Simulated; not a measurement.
Entries from a set of simulations; values are calculated unless marked as measured.

Lattice dynamics of CsI (Pm-3m). Symmetry: Pm-3m, No. 221, cubic system. The conventional cell has a = 4.507 Å, b = 4.507 Å, c = 4.507 Å, α = 90.00°, β = 90.00°, γ = 90.00°. Nearest to Cs lie 8 I at 3.90 Å. Nearest to I lie 8 Cs at 3.90 Å. Farther neighbours and most contacts between anions are not listed. The calculation used DFT PBEsol, scalar-relativistic, plane waves, PAW, with cutoff 420 eV, 6×6×6 k-mesh, 2×2×2 q-mesh, fixed occupations. The space group (within 0.01 Å) is Pm-3m, the volume per atom is 45.8 Å³ and the gap on the k-mesh is 3.85 eV. The highest optical mode at the zone centre (no LO-TO term) is 58.3 cm⁻¹ and the top of the zone-centre spectrum with the field is 86.8 cm⁻¹. The lowest optical zone-centre mode is 58.3 cm⁻¹. The mean high-frequency dielectric constant is 3.50 and the mean static dielectric constant is 7.76. The largest Born charge (third of the trace) is 1.32 e. The lowest mode on the q mesh (acoustic modes at Γ apart) is 35.7 cm⁻¹ and the highest frequency on the path or at a solved wavevector is 86.8 cm⁻¹. The zero-point energy per atom is 9.19 meV and the heat capacity at 300 K is 24.8 J/(mol atoms K). The vibrational entropy at 300 K is 62.0 J/(mol atoms K). The Debye temperature (second moment) is 95 K and the imaginary modes on the 2×2×2 q mesh are none. It took 1 run, 1.9 min in all on 4 threads of Intel Xeon 6975P-C (Granite Rapids), shared host (the runs of this entry). The structure is a minimum as far as tested: no mode is imaginary at the 4 irreducible wavevectors of the 2×2×2 mesh, and the softest away from the acoustic zeros lies at 36 cm⁻¹. Without the field, the optical modes at Γ form one degenerate level at 58 cm⁻¹. Spin-orbit coupling is left out, which can matter for the heavy elements here. With the macroscopic field of the longitudinal modes the top of the zone-centre spectrum lies at 87 cm⁻¹, against 58 cm⁻¹ without it. These are harmonic frequencies at zero temperature: anharmonic shifts, linewidths and thermal expansion are left out.

[Hosts, paths, dates, database ids (printed as entryN), source tags and the programs' standing remarks are cut or masked in the printed files.]
